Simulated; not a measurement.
# Glassy 43SiO2-23Al2O3-34BaO (mol %) (109 atoms): from LDA to hybrid functionals

Wanted: a ladder of functionals for glassy 43SiO2-23Al2O3-34BaO (mol %) (109 atoms) at one geometry.

Calculated with an electronic-structure code; Kohn-Sham DFT, PBE, PAW (set soft_2), plane waves.

### 1. The structure

The cell holds 109 atoms: 15 Si, 16 Al, 12 Ba and 66 O. Its edges and angles: a = 11.621 Å, b = 11.621 Å, c = 11.621 Å, α = 90.0°, β = 90.0°, γ = 90.0°. 109 atoms (15 Si, 16 Al, 12 Ba, 66 O) placed at random at 3.69 g/cm³, melted at 4000 K for 10 ps at fixed volume with the Morse and Coulomb pair potential with partial charges (Pedone, Malavasi, Menziani, Cormack and Segre, J. Phys. Chem. B 110, 11780 (2006)). Quenched from 4000 K to 300 K at 50 K/ps and fixed volume, held 10 ps at zero pressure.

What the set-up can't give: The quench rate of 50 K/ps far exceeds what a furnace or splat quench reaches, so expect more defects and frozen-in strain than in a real sample. The starting topology of bonds comes from the classical model, and needn't be the one that DFT or experiment would give. The Brillouin zone is sampled at Γ only, in a cell whose shortest periodic width is 12 Å. The levels lack spin–orbit coupling, which is large for the heavy elements here.

### 2. Plane-wave single point

This run is the reference for what follows, at a cutoff of 420 eV.

input.yaml

```yaml
crystal:
  lattice:
    - [11.62145, 0.0, 0.0]
    - [0.0, 11.62145, 0.0]
    - [0.0, 0.0, 11.62145]
  atoms:
    - { symbol: Si, position: [0.78288, 0.19385, 0.29656] }
    - { symbol: Si, position: [0.80207, 0.79395, 0.03293] }
    - { symbol: Si, position: [0.21759, 0.10452, 0.0902] }
    - { symbol: Si, position: [0.59002, 0.84745, 0.87033] }
    - { symbol: Si, position: [0.57255, 0.0851, 0.20437] }
    - { symbol: Si, position: [0.40856, 0.20743, 0.37557] }
    - { symbol: Si, position: [0.92188, 0.18265, 0.06225] }
    - { symbol: Si, position: [0.35328, 0.64206, 0.76818] }
    - { symbol: Si, position: [0.18366, 0.567, 0.14627] }
    - { symbol: Si, position: [0.33813, 0.74704, 0.28131] }
    - { symbol: Si, position: [0.56179, 0.15097, 0.57276] }
    - { symbol: Si, position: [0.04578, 0.52435, 0.60634] }
    - { symbol: Si, position: [0.32264, 0.34477, 0.15794] }
    - { symbol: Si, position: [0.05054, 0.34399, 0.92476] }
    - { symbol: Si, position: [0.99838, 0.95017, 0.66775] }
    - { symbol: Al, position: [0.02763, 0.27496, 0.6763] }
    - { symbol: Al, position: [0.01251, 0.94706, 0.95351] }
    - { symbol: Al, position: [0.65598, 0.29725, 0.02409] }
    - { symbol: Al, position: [0.56772, 0.63622, 0.66245] }
    - { symbol: Al, position: [0.3215, 0.46711, 0.92698] }
    - { symbol: Al, position: [0.79654, 0.84982, 0.28551] }
    - { symbol: Al, position: [0.16496, 0.08799, 0.81496] }
    - { symbol: Al, position: [0.84672, 0.16157, 0.55353] }
    - { symbol: Al, position: [0.90642, 0.61229, 0.18512] }
    - { symbol: Al, position: [0.427, 0.90764, 0.08113] }
    - { symbol: Al, position: [0.26705, 0.87543, 0.88101] }
    - { symbol: Al, position: [0.23471, 0.20641, 0.56916] }
    - { symbol: Al, position: [0.70732, 0.45076, 0.23486] }
    - { symbol: Al, position: [0.53344, 0.36114, 0.76367] }
    - { symbol: Al, position: [0.59252, 0.66982, 0.37675] }
    - { symbol: Al, position: [0.24942, 0.37107, 0.73788] }
    - { symbol: Ba, position: [0.78666, 0.13873, 0.8079] }
    - { symbol: Ba, position: [0.0528, 0.65094, 0.85383] }
    - { symbol: Ba, position: [0.07304, 0.04856, 0.38122] }
    - { symbol: Ba, position: [0.33999, 0.87456, 0.58149] }
    - { symbol: Ba, position: [0.03651, 0.75564, 0.44118] }
    - { symbol: Ba, position: [0.7805, 0.44893, 0.49155] }
    - { symbol: Ba, position: [0.35366, 0.501, 0.44659] }
    - { symbol: Ba, position: [0.52654, 0.6209, 0.08407] }
    - { symbol: Ba, position: [0.71544, 0.87263, 0.56007] }
    - { symbol: Ba, position: [0.03651, 0.33822, 0.31493] }
    - { symbol: Ba, position: [0.44236, 0.13811, 0.89104] }
    - { symbol: Ba, position: [0.76557, 0.51959, 0.85935] }
    - { symbol: O, position: [0.38942, 0.40572, 0.05616] }
    - { symbol: O, position: [0.46342, 0.11983, 0.28499] }
    - { symbol: O, position: [0.85531, 0.19512, 0.4118] }
    - { symbol: O, position: [0.51068, 0.22255, 0.47024] }
    - { symbol: O, position: [0.68305, 0.79374, 0.95622] }
    - { symbol: O, position: [0.89351, 0.72061, 0.29282] }
    - { symbol: O, position: [0.12332, 0.08053, 0.17523] }
    - { symbol: O, position: [0.46174, 0.85369, 0.94136] }
    - { symbol: O, position: [0.62175, 0.5345, 0.30918] }
    - { symbol: O, position: [0.03986, 0.4918, 0.47184] }
    - { symbol: O, position: [0.80226, 0.24339, 0.01299] }
    - { symbol: O, position: [0.58892, 0.7621, 0.76053] }
    - { symbol: O, position: [0.09868, 0.40938, 0.68124] }
    - { symbol: O, position: [0.37932, 0.32843, 0.28575] }
    - { symbol: O, position: [0.05008, 0.99373, 0.8001] }
    - { symbol: O, position: [0.84959, 0.4942, 0.23739] }
    - { symbol: O, position: [0.2735, 0.528, 0.77373] }
    - { symbol: O, position: [0.62524, 0.64869, 0.52303] }
    - { symbol: O, position: [0.43327, 0.59915, 0.8757] }
    - { symbol: O, position: [0.91198, 0.05628, 0.63247] }
    - { symbol: O, position: [0.25781, 0.6332, 0.24446] }
    - { symbol: O, position: [0.39189, 0.36222, 0.81946] }
    - { symbol: O, position: [0.21123, 0.43043, 0.18839] }
    - { symbol: O, position: [0.69976, 0.13768, 0.57653] }
    - { symbol: O, position: [0.58474, 0.17735, 0.09481] }
    - { symbol: O, position: [0.30377, 0.33948, 0.58378] }
    - { symbol: O, position: [0.53756, 0.23545, 0.68517] }
    - { symbol: O, position: [0.05013, 0.5971, 0.14736] }
    - { symbol: O, position: [0.88297, 0.28638, 0.61867] }
    - { symbol: O, position: [0.1786, 0.11659, 0.9597] }
    - { symbol: O, position: [0.23759, 0.57249, 0.02096] }
    - { symbol: O, position: [0.01846, 0.24404, 0.8271] }
    - { symbol: O, position: [0.41575, 0.65345, 0.65035] }
    - { symbol: O, position: [0.92857, 0.84422, 0.6828] }
    - { symbol: O, position: [0.10235, 0.95089, 0.58387] }
    [... 25 atom lines left out ...]
    - { symbol: O, position: [0.08669, 0.21651, 0.54956] }
    - { symbol: O, position: [0.97411, 0.44775, 0.90712] }
    - { symbol: O, position: [0.28277, 0.21972, 0.12478] }
    - { symbol: O, position: [0.25804, 0.82757, 0.36044] }
    - { symbol: O, position: [0.5094, 0.02587, 0.56546] }
    - { symbol: O, position: [0.18282, 0.37455, 0.90745] }
kpoints:
  mp_grid: { grid: [1, 1, 1] }
hamiltonian:
  xc: pbe
scf:
  occupations: { method: fermi_dirac, width: 0.025 }
output:
  forces: true
  stress: true
  populations: true
  dos:
    method: { smearing: { sigma: 0.08 } }
    de: 0.1
    projected: { site_lists: { Al: [Al], Ba: [Ba], O: [O], Si: [Si] } }
  eigenvalues: true
  write_density: true
  write_potential: true
  volumetric_format: npy
```

Command:

```bash
> dft run input.yaml --threads 4 --pin off --max-ram 8192MiB --backend cpu --events-out ev --progress --plain --runs-dir out
```

Numbers of over 12 decimals in the logs are rounded to 6 here.

What it wrote:

```text
Engine: dft, aarch64-unknown-linux-gnu
Pseudopotentials: kind: paw
Pseudopotential: Si, paw, valence charge 4, recommended cutoff 420 eV (normal), Si.paw
Pseudopotential: Al, paw, valence charge 3, recommended cutoff 420 eV (normal), Al.paw
Pseudopotential: Ba, paw, valence charge 10, recommended cutoff 420 eV (normal), Ba.paw
Pseudopotential: O, paw, valence charge 6, recommended cutoff 420 eV (normal), O.paw
[... 5 lines on functional and potentials left out ...]
Crystal: 109 atoms, lattice volume = 1569.571 Å³
Basis set: ecut = 420 eV, 30839 PW (Γ), exchange–correlation on 160×160×160 points (8 copies of the dense FFT grid, shifted against one another)
Bands: 421, of which v1, the nominal top of the filled ones, is band 312 counted from 1 (311 counted from 0)
Symmetry: 1 space group operations
Space group: P1 (ITA 1), of the structure as read, at distance tolerance 1.2e-4 Å
k-points: 1
[... 9 lines on functional and potentials left out ...]
Initial density: superposition of atomic densities (neutral atoms: chi_scale 0, normalization atom), corrected by the library's trained network
Initial wavefunctions: pseudopotential atomic-orbital guess
Functional: x = pbe(κ = 0.804, μ = 0.219515), c = pbe(β = 0.066725)
SCF iter   1: F=—  HF=-127122.058602 eV  |F-HF|=—  |Δ(HF+E_count)|=         —  Δρ=2.17e-3  dr2=1.00e-1  ethr=1.77e-3  ⟨swp⟩=6.0  Hψ=1937  notcnv=0  defer=95
preconditioner: auto → Resta (q_TF=auto, 2.340 Å⁻¹)  ε∞=3.6  [insulator: Δε(μ)=3.176 eV  Ē_g=14.294 eV  σ=0.025 eV  W_gap=1.00  n_scr=340 (ndim 8)  ℏωp=23.0 eV  f_vac=0.072  D(μ)=0.00/eV (n_scr^D=0)  ε∞_Penn≈3.6]
SCF iter   2: F=—  HF=-127122.052838 eV  |F-HF|=—  |Δ(HF+E_count)|=   5.76e-3  Δρ=1.22e-3  dr2=2.43e-2  ethr=1.60e-5  ⟨swp⟩=2.0  Hψ=795  notcnv=0  defer=103
SCF iter   3: F=—  HF=-127122.055671 eV  |F-HF|=—  |Δ(HF+E_count)|=   2.83e-3  Δρ=5.27e-4  dr2=7.07e-3  ethr=3.89e-6  ⟨swp⟩=2.0  Hψ=561  notcnv=0  defer=103
SCF iter   4: F=—  HF=-127122.056472 eV  |F-HF|=—  |Δ(HF+E_count)|=   8.01e-4  Δρ=1.82e-4  dr2=6.06e-4  ethr=1.13e-6  ⟨swp⟩=2.0  Hψ=557  notcnv=0  defer=103
SCF iter   5: F=—  HF=-127122.056579 eV  |F-HF|=—  |Δ(HF+E_count)|=   1.06e-4  Δρ=1.23e-4  dr2=2.18e-4  ethr=9.71e-8  ⟨swp⟩=2.0  Hψ=617  notcnv=0  defer=103
SCF iter   6: F=—  HF=-127122.056572 eV  |F-HF|=—  |Δ(HF+E_count)|=   7.24e-6  Δρ=3.34e-5  dr2=1.98e-5  ethr=3.49e-8  ⟨swp⟩=2.0  Hψ=557  notcnv=0  defer=103
SCF iter   7: F=—  HF=-127122.056420 eV  |F-HF|=—  |Δ(HF+E_count)|=   1.52e-4  Δρ=1.73e-5  dr2=4.14e-6  ethr=3.18e-9  ⟨swp⟩=2.0  Hψ=618  notcnv=0  defer=103
SCF iter   8: F=—  HF=-127122.056421 eV  |F-HF|=—  |Δ(HF+E_count)|=   1.40e-6  Δρ=7.46e-6  dr2=9.06e-7  ethr=6.64e-10  ⟨swp⟩=2.0  Hψ=588  notcnv=0  defer=103
SCF iter   9: F=—  HF=-127122.056422 eV  |F-HF|=—  |Δ(HF+E_count)|=   5.56e-7  Δρ=2.60e-6  dr2=1.17e-7  ethr=1.45e-10  ⟨swp⟩=2.0  Hψ=565  notcnv=0  defer=103
SCF iter  10: F=-127122.056422 eV  HF=-127122.056422 eV  |F-HF|=3.62e-9  |Δ(HF+E_count)|=   6.97e-8  Δρ=1.31e-6  dr2=2.52e-8  ethr=1.60e-11  ⟨swp⟩=24.0  Hψ=4270  notcnv=0
SCF 1 converged in 10 iterations: F = -127122.056422 eV  dr2 = 2.52e-8
  greatest PAW one-centre occupation: 0.955 electrons in one spin orbital (limit 2), on the Ba atom at site 31 (counted from 0), in its partial waves of l = 0
SCF converged after 10 iterations
Free energy (F): -127122.056422 eV
Harris-Foulkes:  -127122.056422 eV  (|F-HF|=3.62e-9)
Internal energy: -127122.056422 eV  (E = F + TS)
E sigma→0 (E₀):  -127122.056422 eV
Fermi energy:    7.343094 eV
--- Per-component energies (eV) ---
  E_band       = -1627.608676
  E_kinetic    = 14908.503289
  E_local      = -35566.381796  (includes V_loc(G=0)·N_el)
  E_nonlocal   = 4388.813564
  E_hartree    = 13355.249869
  E_xc         = -8441.370051
  E_vxc        = -9124.188492  (∫ρ·V_xc dr)
  E_paw        = -88368.557345  (= ΣΔE_a)
  E_vpaw       = -2945.021317  (= ΣTr[D̂ρ^β])
  E_aug_tail   = 0.167312  (compensation charges beyond the density's cutoff)
  E_ewald      = -27398.481264
  E_smearing   = -0.000000  (= −TS)
  E_closure    = -0.000000  (closes the sum)
  Σ components = -127122.056422   (vs F -127122.056422, Δ=0.00e0)
--- Forces (eV/Å), atoms counted from 1 ---
  atom   1  Si    -0.22926981     1.53469909    -2.48829514
  atom   2  Si     0.12813723     3.10121726     1.24370603
  atom   3  Si     2.47033030    -1.07904645    -3.00183849
  atom   4  Si    -1.28240690     0.57693925     0.00590733
  atom   5  Si    -1.57047311     2.46425558    -2.56712025
  atom   6  Si     0.85499085     0.39455403    -1.76229922
  atom   7  Si    -1.84970442     2.04626156    -1.12335128
  atom   8  Si    -0.73975462    -2.30436592     3.32016049
  atom   9  Si     0.39364995    -0.72586620    -0.58547764
  atom  10  Si    -3.16331854    -0.16314467     2.67051816
  atom  11  Si     0.46558606    -0.56070161     2.45234346
  atom  12  Si     1.25087737    -0.62893833    -0.35535577
  atom  13  Si    -0.98098456     0.34851542     0.11487132
  atom  14  Si     0.85276445    -3.16457220    -0.47535133
[...]
atom 108  O     -0.92851024    -1.68293456     0.55224889
  atom 109  O      2.91171496     0.25567760    -0.80710116
  max |Σ_I F_I| component: 7.09e-5 eV/Å
--- Stress (GPa, compression-positive) ---
        5.042076       1.490888       0.259417
        1.490882       7.617841      -0.727814
        0.259416      -0.727811       5.249915
  P = ⅓ Tr σ = 5.9699 GPa (59.699 kbar)
--- Band table (eV) ---
  k-point 0: bands = ["-21.3055", "-21.0307", "-20.9408", "-20.9059", [... 405 levels ...], "14.1571", "14.1638", "14.1759", "14.1896", "14.2306", "14.2439", "14.2538", "14.2912", "14.3193", "14.3379", "14.3467", "14.3674"]
--- Löwdin populations: 109 sites ---
  site symbol       q [e]
     0     Si      2.2804
     1     Si      2.3073
     2     Si      2.3025
[...]
108      O      6.8091
  spilling = 0.012828 (of n_electrons = 624.000000)
```

Elapsed: 33 s, on 4 threads of Arm Neoverse V2, shared host; peak memory 2.2 GiB.

The column dr2 measures how far the density is from self-consistency, as an energy; F and HF (Harris–Foulkes) agree once it is small.

Read from the output:

* free energy: -127122.0564 eV
* free energy per atom: -1166.2574 eV/atom
* SCF cycles: 10
* pressure: 5.97 GPa
* r.m.s. force component: 1.35 eV/Å
* longest force: 6.098 eV/Å
* Fermi energy: 7.343 eV
* gap (highest filled to lowest empty level): 3.081 eV
* spilling of the projection: 0.01283

The r.m.s. force component of 1.3 eV/Å and the pressure of 6.0 GPa set the scale for the differences below.

(Continued in part 2 of 3.)

[Logs are printed without paths, hosts, clocks, repeated set-up lines and the standing remarks that a program may print on its own settings, such as how far it seeks lower states.]

[Hosts, paths, dates, database ids (printed as entryN), source tags and the programs' standing remarks are cut or masked in the printed files.]
